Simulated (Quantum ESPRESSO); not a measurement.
# ZnS: the gap against the share of exact exchange

Aim: the gap of ZnS for a series of mixing parameters, and the slope.

Program: Quantum ESPRESSO 7.5. Level of theory: DFT PBE, scalar-relativistic, plane waves, PseudoDojo norm-conserving pseudopotentials, table sr-pbe-0.4.1-standard, in the first sound run; inputs show where later runs differ. Results are calculated unless marked as measured.

Most raw output is cut from this account.

The database entry behind the starting cell differs from later determinations by our own check (about 0.1 % short), so it need not match the best structure at ambient conditions.

### 1. Starting point

It takes space group F-43m (No. 216, cubic). The conventional cell has a = 5.404 Å, b = 5.404 Å, c = 5.404 Å, α = 90.00°, β = 90.00°, γ = 90.00°. Zn has 4 S at 2.34 Å nearest. Nearest to S lie 4 Zn at 2.34 Å. Farther neighbours and most contacts between anions are not listed.

### 2. Ground state

The semilocal ground state, on a finer mesh, as the point of departure.

scf.in reads:

```
&control
   calculation = 'scf'
   prefix = 'x'
   outdir = './tmp'
   pseudo_dir = './pseudo'
   tprnfor = .true.
   tstress = .true.
/
&system
   ibrav = 0
   nat = 2
   ntyp = 2
   ecutwfc = 84.0
   occupations = 'fixed'
   nbnd = 15
/
&electrons
   conv_thr = 1.0d-12
   mixing_beta = 0.7
   electron_maxstep = 100
/
ATOMIC_SPECIES
 Zn     65.3800  Zn.upf
 S      32.0600  S.upf
CELL_PARAMETERS angstrom
     0.000000000    2.702000000    2.702000000
     2.702000000    0.000000000    2.702000000
     2.702000000    2.702000000    0.000000000
ATOMIC_POSITIONS crystal
 Zn     0.750000000   0.750000000   0.750000000
 S      0.000000000   0.000000000   0.000000000
K_POINTS automatic
 10 10 10 0 0 0
```

The run is started by

```console
OMP_NUM_THREADS=1 mpirun -n 4 pw.x -nk 4 -in scf.in > scf.out
```

The job ended after 33 s (4 MPI ranks of Arm Neoverse N1, shared host; peak memory 0.08 GiB).

This step gave:

```
free energy                  : -5990.2763 eV
energy per atom              : -2995.1381 eV
volume per atom              : 19.73 Å³
pressure                     : 1.755 GPa
gap on the ground-state mesh : 2.113 eV
```

At this level the gap is 2.11 eV on the k-mesh of the self-consistent run, which can miss the band edges.

### 3. Hybrid run, α = 0.01

A share α of the semilocal exchange (in the screened form, of its short-range part) is replaced by exact exchange; cell, mesh and files are the same in all hybrid runs, which are listed by α.

This step: DFT PBE0-type hybrid, scalar-relativistic, plane waves, PseudoDojo norm-conserving pseudopotentials, table sr-pbe-0.4.1-standard (Quantum ESPRESSO 7.5).

scf.in: that of step 2 with these lines changed.

```diff
@@ -5,4 +5,4 @@
    pseudo_dir = './pseudo'
-   tprnfor = .true.
-   tstress = .true.
+   tprnfor = .false.
+   tstress = .false.
 /
@@ -13,7 +13,13 @@
    ecutwfc = 84.0
+   input_dft = 'pbe0'
    occupations = 'fixed'
    nbnd = 15
+   nqx1 = 4
+   nqx2 = 4
+   nqx3 = 4
+   ecutfock = 126
+   exx_fraction = 0.01
 /
 &electrons
-   conv_thr = 1.0d-12
+   conv_thr = 1.0d-08
    mixing_beta = 0.7
@@ -32,2 +38,2 @@
 K_POINTS automatic
- 10 10 10 0 0 0
+ 4 4 4 0 0 0
```

Wall time 65 s (4 MPI ranks); peak memory 0.3 GiB.

Numbers from this step:

| Quantity | Value |
| --- | --- |
| free energy | -5989.0472 eV |
| energy per atom | -2994.5236 eV |
| gap on the mesh of this run | 2.179 eV |

At α = 0.01 the gap is 2.179 eV.

### 4. Hybrid run, α = 0.05

Against step 3, at the same geometry, the exact exchange changes.

scf.in: that of step 3 with these lines changed.

```diff
@@ -20,3 +20,3 @@
    ecutfock = 126
-   exx_fraction = 0.01
+   exx_fraction = 0.05
 /
```

It took 87 s on 4 MPI ranks; peak memory 0.3 GiB.

At α = 0.05 the gap is 2.484 eV, +304 meV from α = 0.01.

### 5. Hybrid run, α = 0.1

The geometry of step 4 again, with the exact exchange changed.

scf.in: that of step 4 with these lines changed.

```diff
@@ -20,3 +20,3 @@
    ecutfock = 126
-   exx_fraction = 0.05
+   exx_fraction = 0.1
 /
```

Wall time 88 s (4 MPI ranks); peak memory 0.3 GiB.

At α = 0.1 the gap is 2.869 eV, +385 meV from α = 0.05.

### 6. Hybrid run, α = 0.15

Against step 5, at the same geometry, the exact exchange changes.

scf.in: that of step 5 with these lines changed.

```diff
@@ -20,3 +20,3 @@
    ecutfock = 126
-   exx_fraction = 0.1
+   exx_fraction = 0.15
 /
```

Run time: 1.8 min. Hardware: 4 MPI ranks; peak memory 0.3 GiB; 7.3 min of CPU time.

At α = 0.15 the gap is 3.257 eV, +389 meV from α = 0.1.

### 7. Hybrid run, α = 0.2

Against step 6, at the same geometry, the exact exchange changes.

scf.in: that of step 6 with these lines changed.

```diff
@@ -20,3 +20,3 @@
    ecutfock = 126
-   exx_fraction = 0.15
+   exx_fraction = 0.2
 /
```

Elapsed: 1.8 min, on 4 MPI ranks; peak memory 0.3 GiB; 7.3 min of CPU time.

At α = 0.2 the gap is 3.649 eV, +392 meV from α = 0.15.

### 8. Hybrid run, α = 0.25

The geometry of step 7 again, with the exact exchange changed.

scf.in: that of step 7 with these lines changed.

```diff
@@ -20,3 +20,3 @@
    ecutfock = 126
-   exx_fraction = 0.2
+   exx_fraction = 0.25
 /
```

Run time: 2.2 min. Hardware: 4 MPI ranks; peak memory 0.3 GiB.

At α = 0.25 the gap is 4.046 eV, +396 meV from α = 0.2.

### 9. Hybrid run, α = 0.3

The geometry of step 8 again, with the exact exchange changed.

scf.in: that of step 8 with these lines changed.

```diff
@@ -20,3 +20,3 @@
    ecutfock = 126
-   exx_fraction = 0.25
+   exx_fraction = 0.3
 /
```

Wall time 2.5 min (4 MPI ranks); peak memory 0.3 GiB.

At α = 0.3 the gap is 4.445 eV, +399 meV from α = 0.25.

### 10. Hybrid run, α = 0.35

Against step 9, at the same geometry, the exact exchange changes.

scf.in: that of step 9 with these lines changed.

```diff
@@ -20,3 +20,3 @@
    ecutfock = 126
-   exx_fraction = 0.3
+   exx_fraction = 0.35
 /
```

Elapsed: 2.5 min, on 4 MPI ranks; peak memory 0.3 GiB.

At α = 0.35 the gap is 4.847 eV, +402 meV from α = 0.3.

### 11. Hybrid run, α = 0.4

Against step 10, at the same geometry, the exact exchange changes.

scf.in: that of step 10 with these lines changed.

```diff
@@ -20,3 +20,3 @@
    ecutfock = 126
-   exx_fraction = 0.35
+   exx_fraction = 0.4
 /
```

Elapsed: 2.5 min, on 4 MPI ranks; peak memory 0.3 GiB; 10 min of CPU time.

At α = 0.4 the gap is 5.252 eV, +405 meV from α = 0.35.

### 12. Hybrid run, α = 0.45

The geometry of step 11 again, with the exact exchange changed.

scf.in: that of step 11 with these lines changed.

```diff
@@ -20,3 +20,3 @@
    ecutfock = 126
-   exx_fraction = 0.4
+   exx_fraction = 0.45
 /
```

Elapsed: 2.8 min, on 4 MPI ranks; peak memory 0.3 GiB.

At α = 0.45 the gap is 5.660 eV, +408 meV from α = 0.4.

### 13. What came out

| Property | Result |
| --- | --- |
| α = 0.01 | gap 2.179 eV |
| α = 0.05 | gap 2.484 eV |
| α = 0.1 | gap 2.869 eV |
| α = 0.15 | gap 3.257 eV |
| α = 0.2 | gap 3.649 eV |
| α = 0.25 | gap 4.046 eV |
| α = 0.3 | gap 4.445 eV |
| α = 0.35 | gap 4.847 eV |
| α = 0.4 | gap 5.252 eV |
| α = 0.45 | gap 5.660 eV |

The gap grows almost linearly with the share α of exact exchange: E_g = 2.08 eV + 7.91 eV · α, with a largest miss of 20 meV. The exchange is unscreened, so its long-range part is mixed in too and converges slowly with the mesh. The gap is read on the 4×4×4 mesh, with exchange summed on 4×4×4 points; an extremum off the mesh would lower it, and a coarse exchange sum shifts gap and slope. Total energies of these runs are not comparable with the semilocal one. The pseudopotentials and their core corrections were made with PBE.

[Launcher and loader lines and one remark on files are left out of these logs.]

[Logs are printed without paths, hosts, clocks, repeated set-up lines and the standing remarks that a program may print on its own settings, such as how far it seeks lower states.]

[Hosts, paths, dates, database ids (printed as entryN), source tags and the programs' standing remarks are cut or masked in the printed files.]
